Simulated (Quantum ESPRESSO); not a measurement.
# Band extrema and thermoelectric coefficients of KI, part 3 of 5

Aim: where do the bands of KI have their extrema, how heavy are electrons and holes, and what Seebeck coefficient follows?

Quantum ESPRESSO 7.5; DFT LDA, scalar-relativistic, plane waves, PseudoDojo norm-conserving pseudopotentials.

So far, gap on the ground-state mesh (eV): step 2 (a first look on a coarse mesh) 2.98; step 3 (relaxing the structure) 3.32. The relaxed cell has a = 4.121 Å (conventional setting).

## (4) Ground state

The self-consistent density of the unstrained cell, on which its band runs build.

Contents of scf.in:

```
&control
   calculation = 'scf'
   prefix = 'x'
   outdir = './tmp'
   pseudo_dir = './pseudo'
   tprnfor = .true.
   tstress = .true.
/
&system
   ibrav = 0
   nat = 2
   ntyp = 2
   ecutwfc = 72.0
   occupations = 'fixed'
   nbnd = 10
/
&electrons
   conv_thr = 1.0d-12
   mixing_beta = 0.7
   electron_maxstep = 100
/
ATOMIC_SPECIES
 K      39.0983  K.upf
 I     126.9045  I.upf
CELL_PARAMETERS angstrom
     4.120998031    0.000000000    0.000000000
     0.000000000    4.120998031    0.000000000
     0.000000000    0.000000000    4.120998031
ATOMIC_POSITIONS crystal
 K      0.000000000   0.000000000   0.000000000
 I      0.500000000   0.500000000   0.500000000
K_POINTS automatic
 6 6 6 0 0 0
```

On the command line:

```sh
$ OMP_NUM_THREADS=1 mpirun -n 4 pw.x -nk 4 -in scf.in > scf.out
```

Output:

```text
[banner, memory and clock lines left out]
Program PWSCF v.7.5

     Message from routine setup:
     using ibrav=0 with symmetry is DISCOURAGED, use correct ibrav instead

     G-vector sticks info

     bravais-lattice index     =            0
     lattice parameter (alat)  =       7.7876  a.u.
     unit-cell volume          =     472.2846 (a.u.)^3
     number of atoms/cell      =            2
     number of atomic types    =            2
     number of electrons       =        16.00
     number of Kohn-Sham states=           10
     kinetic-energy cutoff     =      72.0000  Ry
     charge density cutoff     =     288.0000  Ry
     scf convergence threshold =      1.0E-12
     mixing beta               =       0.7000
     number of iterations used =            8  plain     mixing
     Exchange-correlation= SLA  PW   NOGX NOGC
                           (   1   4   0   0   0   0   0)

     celldm(1)=   7.787558  celldm(2)=   0.000000  celldm(3)=   0.000000
     celldm(4)=   0.000000  celldm(5)=   0.000000  celldm(6)=   0.000000

     crystal axes: (cart. coord. in units of alat)
               a(1) = (   1.000000   0.000000   0.000000 )
               a(2) = (   0.000000   1.000000   0.000000 )
               a(3) = (   0.000000   0.000000   1.000000 )

     reciprocal axes: (cart. coord. in units 2 pi/alat)
               b(1) = (  1.000000  0.000000  0.000000 )
               b(2) = (  0.000000  1.000000  0.000000 )
               b(3) = (  0.000000  0.000000  1.000000 )

     PseudoPot. # 1 for K  read from file:
     ./pseudo/K.upf
     Pseudo is Norm-conserving + core correction, Zval =  9.0
     Using radial grid of 2170 points,  6 beta functions with:
                l(1) =   0
                l(2) =   0
                l(3) =   1
                l(4) =   1
                l(5) =   2
                l(6) =   2

     PseudoPot. # 2 for I  read from file:
     ./pseudo/I.upf
     Pseudo is Norm-conserving + core correction, Zval =  7.0
     Using radial grid of 1182 points,  6 beta functions with:
                l(1) =   0
                l(2) =   0
                l(3) =   1
                l(4) =   1
                l(5) =   2
                l(6) =   2

     atomic species   valence    mass     pseudopotential
     K                 9.00    39.09830     K ( 1.00)
     I                 7.00   126.90450     I ( 1.00)

     48 Sym. Ops., with inversion, found

   Cartesian axes

     site n.     atom                  positions (alat units)
         1        K      tau(   1) = (   0.0000000   0.0000000   0.0000000  )
         2        I      tau(   2) = (   0.5000000   0.5000000   0.5000000  )

     number of k points=    20
                       cart. coord. in units 2pi/alat
        k(    1) = (   0.0000000   0.0000000   0.0000000), wk =   0.0092593
        k(    2) = (   0.0000000   0.0000000   0.1666667), wk =   0.0555556
        k(    3) = (   0.0000000   0.0000000   0.3333333), wk =   0.0555556
        k(    4) = (   0.0000000   0.0000000  -0.5000000), wk =   0.0277778
        k(    5) = (   0.0000000   0.1666667   0.1666667), wk =   0.1111111
        k(    6) = (   0.0000000   0.1666667   0.3333333), wk =   0.2222222
        k(    7) = (   0.0000000   0.1666667  -0.5000000), wk =   0.1111111
        k(    8) = (   0.0000000   0.3333333   0.3333333), wk =   0.1111111
        k(    9) = (   0.0000000   0.3333333  -0.5000000), wk =   0.1111111
        k(   10) = (   0.0000000  -0.5000000  -0.5000000), wk =   0.0277778
        k(   11) = (   0.1666667   0.1666667   0.1666667), wk =   0.0740741
        k(   12) = (   0.1666667   0.1666667   0.3333333), wk =   0.2222222
        k(   13) = (   0.1666667   0.1666667  -0.5000000), wk =   0.1111111
        k(   14) = (   0.1666667   0.3333333   0.3333333), wk =   0.2222222
        k(   15) = (   0.1666667   0.3333333  -0.5000000), wk =   0.2222222
        k(   16) = (   0.1666667  -0.5000000  -0.5000000), wk =   0.0555556
        k(   17) = (   0.3333333   0.3333333   0.3333333), wk =   0.0740741
        k(   18) = (   0.3333333   0.3333333  -0.5000000), wk =   0.1111111
        k(   19) = (   0.3333333  -0.5000000  -0.5000000), wk =   0.0555556
        k(   20) = (  -0.5000000  -0.5000000  -0.5000000), wk =   0.0092593

     Dense  grid:    39007 G-vectors     FFT dimensions: (  45,  45,  45)

     Initial potential from superposition of free atoms

     starting charge      15.9839, renormalised to      16.0000
     Starting wfcs are    9 randomized atomic wfcs +    1 random wfcs

     per-process dynamical memory:    26.5 Mb

     Self-consistent Calculation

     iteration #  1     ecut=    72.00 Ry     beta= 0.70
     Davidson diagonalization with overlap
     ethr =  1.00E-02,  avg # of iterations =  4.7

     Threshold (ethr) on eigenvalues was too large:
     Diagonalizing with lowered threshold

     Davidson diagonalization with overlap
     ethr =  1.47E-04,  avg # of iterations =  5.2

     total energy              =     -86.08028616 Ry
     estimated scf accuracy    <       0.01921481 Ry

     iteration #  2     ecut=    72.00 Ry     beta= 0.70
     Davidson diagonalization with overlap
     ethr =  1.20E-04,  avg # of iterations =  3.2

     total energy              =     -86.08516722 Ry
     estimated scf accuracy    <       0.00226013 Ry

     iteration #  3     ecut=    72.00 Ry     beta= 0.70
     Davidson diagonalization with overlap
     ethr =  1.41E-05,  avg # of iterations =  5.3

     total energy              =     -86.08566338 Ry
     estimated scf accuracy    <       0.00006483 Ry

     iteration #  4     ecut=    72.00 Ry     beta= 0.70
     Davidson diagonalization with overlap
     ethr =  4.05E-07,  avg # of iterations =  4.5

     total energy              =     -86.08570279 Ry
     estimated scf accuracy    <       0.00000244 Ry

     iteration #  5     ecut=    72.00 Ry     beta= 0.70
     Davidson diagonalization with overlap
     ethr =  1.52E-08,  avg # of iterations =  3.2

     total energy              =     -86.08570373 Ry
     estimated scf accuracy    <       0.00000009 Ry

     iteration #  6     ecut=    72.00 Ry     beta= 0.70
     Davidson diagonalization with overlap
     ethr =  5.58E-10,  avg # of iterations =  3.5

     total energy              =     -86.08570374 Ry
     estimated scf accuracy    <       0.00000004 Ry

     iteration #  7     ecut=    72.00 Ry     beta= 0.70
     Davidson diagonalization with overlap
     ethr =  2.28E-10,  avg # of iterations =  2.0

     total energy              =     -86.08570374 Ry
     estimated scf accuracy    <          3.8E-11 Ry

     iteration #  8     ecut=    72.00 Ry     beta= 0.70
     Davidson diagonalization with overlap
     ethr =  2.40E-13,  avg # of iterations =  6.8

     total energy              =     -86.08570374 Ry
     estimated scf accuracy    <          2.9E-11 Ry

     iteration #  9     ecut=    72.00 Ry     beta= 0.70
     Davidson diagonalization with overlap
     ethr =  1.81E-13,  avg # of iterations =  2.6

     End of self-consistent calculation

          k = 0.0000 0.0000 0.0000 (  4945 PWs)   bands (ev):

   -25.2511  -8.9003  -8.9003  -8.9003  -7.8987   3.2881   3.2881   3.2881
     7.0461   8.0068

          k = 0.0000 0.0000 0.1667 (  4873 PWs)   bands (ev):

   -25.2488  -9.0065  -8.8952  -8.8952  -7.7510   2.4670   3.3014   3.3014
     7.6562   8.2239

          k = 0.0000 0.0000 0.3333 (  4869 PWs)   bands (ev):

   -25.2442  -9.1731  -8.8849  -8.8849  -7.4907   1.3453   3.3272   3.3272
     8.6232   8.8525

          k = 0.0000 0.0000-0.5000 (  4918 PWs)   bands (ev):

   -25.2419  -9.2435  -8.8797  -8.8797  -7.3675   0.8958   3.3396   3.3396
     9.2813   9.5347

          k = 0.0000 0.1667 0.1667 (  4881 PWs)   bands (ev):

   -25.2465  -9.0293  -8.9353  -8.8904  -7.6529   2.3955   2.7154   3.3327
     8.1487   8.7813

          k = 0.0000 0.1667 0.3333 (  4876 PWs)   bands (ev):

   -25.2420  -9.1387  -8.9315  -8.8808  -7.4690   1.4785   2.7413   3.3961
     8.8979   9.0376

          k = 0.0000 0.1667-0.5000 (  4874 PWs)   bands (ev):

   -25.2397  -9.1955  -8.9206  -8.8761  -7.3794   1.0633   2.8117   3.4282
     9.0813   9.4545

          k = 0.0000 0.3333 0.3333 (  4877 PWs)   bands (ev):

   -25.2376  -9.0833  -9.0052  -8.8728  -7.4275   1.6841   1.9464   3.5429
     8.2630   9.2209

          k = 0.0000 0.3333-0.5000 (  4864 PWs)   bands (ev):

   -25.2354  -9.0941  -9.0009  -8.8688  -7.4074   1.4382   1.9938   3.6213
     7.8229   9.3408

          k = 0.0000-0.5000-0.5000 (  4844 PWs)   bands (ev):

   -25.2333  -9.0402  -9.0402  -8.8651  -7.4239   1.6542   1.6542   3.7277
     7.2549   9.2460

          k = 0.1667 0.1667 0.1667 (  4860 PWs)   bands (ev):

   -25.2443  -9.0346  -8.9293  -8.9293  -7.5819   2.4212   2.7353   2.7353
     8.8548   9.2600

          k = 0.1667 0.1667 0.3333 (  4878 PWs)   bands (ev):

   -25.2398  -9.1083  -8.9330  -8.9171  -7.4443   1.5981   2.7752   2.8111
     9.3266   9.3923

          k = 0.1667 0.1667-0.5000 (  4874 PWs)   bands (ev):

   -25.2376  -9.1559  -8.9201  -8.9111  -7.3758   1.1976   2.7952   2.9418
     9.3313   9.3762

          k = 0.1667 0.3333 0.3333 (  4889 PWs)   bands (ev):

   -25.2355  -9.0603  -8.9973  -8.9116  -7.3944   1.7819   1.9530   2.9161
     8.5556  10.1439

          k = 0.1667 0.3333-0.5000 (  4868 PWs)   bands (ev):

   -25.2334  -9.0738  -8.9934  -8.9053  -7.3690   1.4893   2.0029   2.9922
     8.1128   9.8189

          k = 0.1667-0.5000-0.5000 (  4896 PWs)   bands (ev):

   -25.2312  -9.0313  -9.0313  -8.9005  -7.3660   1.6504   1.6504   3.0501
     7.6232   9.9532

          k = 0.3333 0.3333 0.3333 (  4875 PWs)   bands (ev):

   -25.2313  -9.0201  -8.9814  -8.9814  -7.3246   1.9654   1.9654   1.9999
     8.9307   9.4343

          k = 0.3333 0.3333-0.5000 (  4850 PWs)   bands (ev):

   -25.2292  -9.0334  -8.9822  -8.9734  -7.2875   1.5910   1.9712   2.0979
     8.6392   9.1981

          k = 0.3333-0.5000-0.5000 (  4824 PWs)   bands (ev):

   -25.2272  -9.0133  -9.0133  -8.9700  -7.2441   1.6417   1.6417   2.0478
     8.5516   9.4279

          k =-0.5000-0.5000-0.5000 (  4776 PWs)   bands (ev):

   -25.2251  -9.0043  -9.0043  -9.0043  -7.1797   1.6366   1.6366   1.6366
     9.2184   9.2184

     highest occupied, lowest unoccupied level (ev):     3.7277    7.0461

!    total energy              =     -86.08570374 Ry
     estimated scf accuracy    <          2.7E-13 Ry

     The total energy is the sum of the following terms:
     one-electron contribution =     -21.08831212 Ry
     hartree contribution      =      15.81165538 Ry
     xc contribution           =     -20.47015433 Ry
     ewald contribution        =     -60.33889267 Ry

     convergence has been achieved in   9 iterations

     Forces acting on atoms (cartesian axes, Ry/au):

     atom    1 type  1   force =     0.00000000    0.00000000    0.00000000
     atom    2 type  2   force =     0.00000000    0.00000000    0.00000000

     Total force =     0.000000     Total SCF correction =     0.000000

     Computing stress (Cartesian axis) and pressure

          total   stress  (Ry/bohr**3)                   (kbar)     P=       -0.04
  -0.00000024   0.00000000   0.00000000           -0.04        0.00        0.00
   0.00000000  -0.00000024   0.00000000            0.00       -0.04        0.00
   0.00000000   0.00000000  -0.00000024            0.00        0.00       -0.04

     XML data file, charge density, pseudopotentials, collected wavefunctions
```

It took 5.9 s on 4 MPI ranks of Arm Neoverse V1, shared host; peak memory 0.08 GiB; 23 s of CPU time.

At this level the gap is 3.32 eV on the k-mesh of the self-consistent run, which can miss the band edges.

## (5) Bands over the whole zone

A mesh of 16×16×16 points at fixed density shows where the extrema lie and feeds the interpolation.

Contents of nscf.in:

```
&control
  verbosity = 'high'
   calculation = 'nscf'
   prefix = 'x'
   outdir = './tmp'
   pseudo_dir = './pseudo'
/
&system
  nbnd = 16
   ibrav = 0
   nat = 2
   ntyp = 2
   ecutwfc = 72.0
   occupations = 'fixed'
/
&electrons
  diago_full_acc = .true.
  diago_thr_init = 1.0d-9
   conv_thr = 1.0d-12
   mixing_beta = 0.7
   electron_maxstep = 100
/
ATOMIC_SPECIES
 K      39.0983  K.upf
 I     126.9045  I.upf
CELL_PARAMETERS angstrom
     4.120998031    0.000000000    0.000000000
     0.000000000    4.120998031    0.000000000
     0.000000000    0.000000000    4.120998031
ATOMIC_POSITIONS crystal
 K      0.000000000   0.000000000   0.000000000
 I      0.500000000   0.500000000   0.500000000
K_POINTS automatic
 16 16 16 0 0 0
```

On the command line:

```sh
$ OMP_NUM_THREADS=1 mpirun -n 4 pw.x -nk 4 -in nscf.in > nscf.out
```

Output:

```text
[banner, memory and clock lines left out]
Program PWSCF v.7.5

     Atomic positions and unit cell read from directory:
     ./tmp/x.save/

     Message from routine setup:
     using ibrav=0 with symmetry is DISCOURAGED, use correct ibrav instead

     G-vector sticks info

     bravais-lattice index     =            0
     lattice parameter (alat)  =       7.7876  a.u.
     unit-cell volume          =     472.2846 (a.u.)^3
     number of atoms/cell      =            2
     number of atomic types    =            2
     number of electrons       =        16.00
     number of Kohn-Sham states=           16
     kinetic-energy cutoff     =      72.0000  Ry
     charge density cutoff     =     288.0000  Ry
     Exchange-correlation= SLA  PW   NOGX NOGC
                           (   1   4   0   0   0   0   0)

     celldm(1)=   7.787558  celldm(2)=   0.000000  celldm(3)=   0.000000
     celldm(4)=   0.000000  celldm(5)=   0.000000  celldm(6)=   0.000000

     crystal axes: (cart. coord. in units of alat)
               a(1) = (   1.000000   0.000000   0.000000 )
               a(2) = (   0.000000   1.000000   0.000000 )
               a(3) = (   0.000000   0.000000   1.000000 )

     reciprocal axes: (cart. coord. in units 2 pi/alat)
               b(1) = (  1.000000  0.000000  0.000000 )
               b(2) = (  0.000000  1.000000  0.000000 )
               b(3) = (  0.000000  0.000000  1.000000 )

     PseudoPot. # 1 for K  read from file:
     ./pseudo/K.upf
     Pseudo is Norm-conserving + core correction, Zval =  9.0
     Using radial grid of 2170 points,  6 beta functions with:
                l(1) =   0
                l(2) =   0
                l(3) =   1
                l(4) =   1
                l(5) =   2
                l(6) =   2

     PseudoPot. # 2 for I  read from file:
     ./pseudo/I.upf
     Pseudo is Norm-conserving + core correction, Zval =  7.0
     Using radial grid of 1182 points,  6 beta functions with:
                l(1) =   0
                l(2) =   0
                l(3) =   1
                l(4) =   1
                l(5) =   2
                l(6) =   2

     atomic species   valence    mass     pseudopotential
     K                 9.00    39.09830     K ( 1.00)
     I                 7.00   126.90450     I ( 1.00)

     48 Sym. Ops., with inversion, found

   Cartesian axes

     site n.     atom                  positions (alat units)
         1        K      tau(   1) = (   0.0000000   0.0000000   0.0000000  )
         2        I      tau(   2) = (   0.5000000   0.5000000   0.5000000  )

   Crystallographic axes

     site n.     atom                  positions (cryst. coord.)
         1        K      tau(   1) = (  0.0000000  0.0000000  0.0000000  )
         2        I      tau(   2) = (  0.5000000  0.5000000  0.5000000  )

     number of k points=   165
                       cart. coord. in units 2pi/alat
        k(    1) = (   0.0000000   0.0000000   0.0000000), wk =   0.0004883
        k(    2) = (   0.0000000   0.0000000   0.0625000), wk =   0.0029297
        k(    3) = (   0.0000000   0.0000000   0.1250000), wk =   0.0029297
        k(    4) = (   0.0000000   0.0000000   0.1875000), wk =   0.0029297
        k(    5) = (   0.0000000   0.0000000   0.2500000), wk =   0.0029297
        k(    6) = (   0.0000000   0.0000000   0.3125000), wk =   0.0029297
        [...]

                       cryst. coord.
        k(    1) = (   0.0000000   0.0000000   0.0000000), wk =   0.0004883
        k(    2) = (   0.0000000   0.0000000   0.0625000), wk =   0.0029297
        k(    3) = (   0.0000000   0.0000000   0.1250000), wk =   0.0029297
        k(    4) = (   0.0000000   0.0000000   0.1875000), wk =   0.0029297
        k(    5) = (   0.0000000   0.0000000   0.2500000), wk =   0.0029297
        k(    6) = (   0.0000000   0.0000000   0.3125000), wk =   0.0029297
        [...]

     Dense  grid:    39007 G-vectors     FFT dimensions: (  45,  45,  45)

     Dynamical RAM for                 wfc:       1.19 MB

     Dynamical RAM for     wfc (w. buffer):       1.19 MB

     Dynamical RAM for           str. fact:       1.19 MB

     Dynamical RAM for           local pot:       0.00 MB

     Dynamical RAM for          nlocal pot:       2.68 MB

     Dynamical RAM for                qrad:       2.73 MB

     Dynamical RAM for          rho,v,vnew:       3.87 MB

     Dynamical RAM for           G-vectors:       2.53 MB

     Dynamical RAM for          h,s,v(r/c):       0.05 MB

     Dynamical RAM for          <psi|beta>:       0.01 MB

     Dynamical RAM for                 psi:       2.38 MB

     Dynamical RAM for                hpsi:       2.38 MB

     Dynamical RAM for      wfcinit/wfcrot:       2.38 MB

     The potential is recalculated from file :
     ./tmp/x.save/charge-density

     Starting wfcs are    9 randomized atomic wfcs +    7 random wfcs

     Band Structure Calculation
     Davidson diagonalization with overlap

     Computing kpt #:     1  of    42 on this pool

     Computing kpt #:     2  of    42 on this pool

     Computing kpt #:     3  of    42 on this pool

     Computing kpt #:     4  of    42 on this pool

     Computing kpt #:     5  of    42 on this pool

     Computing kpt #:     6  of    42 on this pool

     Computing kpt #:     7  of    42 on this pool

     Computing kpt #:     8  of    42 on this pool

     Computing kpt #:     9  of    42 on this pool

     Computing kpt #:    10  of    42 on this pool

     Computing kpt #:    11  of    42 on this pool

     Computing kpt #:    12  of    42 on this pool

     Computing kpt #:    13  of    42 on this pool

     Computing kpt #:    14  of    42 on this pool

     Computing kpt #:    15  of    42 on this pool

     Computing kpt #:    16  of    42 on this pool

[...]
Computing kpt #:    35  of    42 on this pool

     Computing kpt #:    36  of    42 on this pool

     Computing kpt #:    37  of    42 on this pool

     Computing kpt #:    38  of    42 on this pool

     Computing kpt #:    39  of    42 on this pool

     Computing kpt #:    40  of    42 on this pool

     Computing kpt #:    41  of    42 on this pool

     Computing kpt #:    42  of    42 on this pool

     ethr =  1.00E-09,  avg # of iterations = 52.4

     End of band structure calculation

          k = 0.0000 0.0000 0.0000 (  4945 PWs)   bands (ev):

   -25.2511  -8.9003  -8.9003  -8.9003  -7.8987   3.2881   3.2881   3.2881
     7.0461   8.0068   8.0068  12.0849  12.0849  12.0849  14.4230  14.4230

          k = 0.0000 0.0000 0.0625 (  4897 PWs)   bands (ev):

   -25.2507  -8.9181  -8.8995  -8.8995  -7.8748   3.1394   3.2901   3.2901
     7.1680   8.0374   8.1313  12.0682  12.0682  12.1022  14.2227  14.4765

          k = 0.0000 0.0000 0.1250 (  4885 PWs)   bands (ev):

   -25.2497  -8.9652  -8.8973  -8.8973  -7.8098   2.7697   3.2959   3.2959
     7.4439   8.1292   8.5101  12.0273  12.0273  12.1527  13.7335  14.6368

          k = 0.0000 0.0000 0.1875 (  4877 PWs)   bands (ev):

   -25.2482  -9.0286  -8.8940  -8.8940  -7.7187   2.3108   3.3045   3.3045
     7.7671   8.2811   9.0920  11.9852  11.9852  12.2322  13.1206  14.8828

     [... levels at further points cut ...]
          k =-0.5000-0.5000-0.5000 (  4776 PWs)   bands (ev):

   -25.2251  -9.0043  -9.0043  -9.0043  -7.1797   1.6366   1.6366   1.6366
     9.2184   9.2184   9.2184  12.8075  12.8075  12.8075  13.3417  13.7690

     highest occupied, lowest unoccupied level (ev):     3.7277    7.0461

     XML data file, pseudopotentials, collected wavefunctions
```

It took 52 s on 4 MPI ranks; peak memory 0.08 GiB.

Numbers from this step:

| Item | Value |
| --- | --- |
| gap on the band mesh | 3.318 eV |

[end of part 3 of 5]

[Launcher and loader lines and one remark on files are left out of these logs.]

[Logs are printed without paths, hosts, clocks, repeated set-up lines and the standing remarks that a program may print on its own settings, such as how far it seeks lower states.]

[Hosts, paths, dates, database ids (printed as entryN), source tags and the programs' standing remarks are cut or masked in the printed files.]
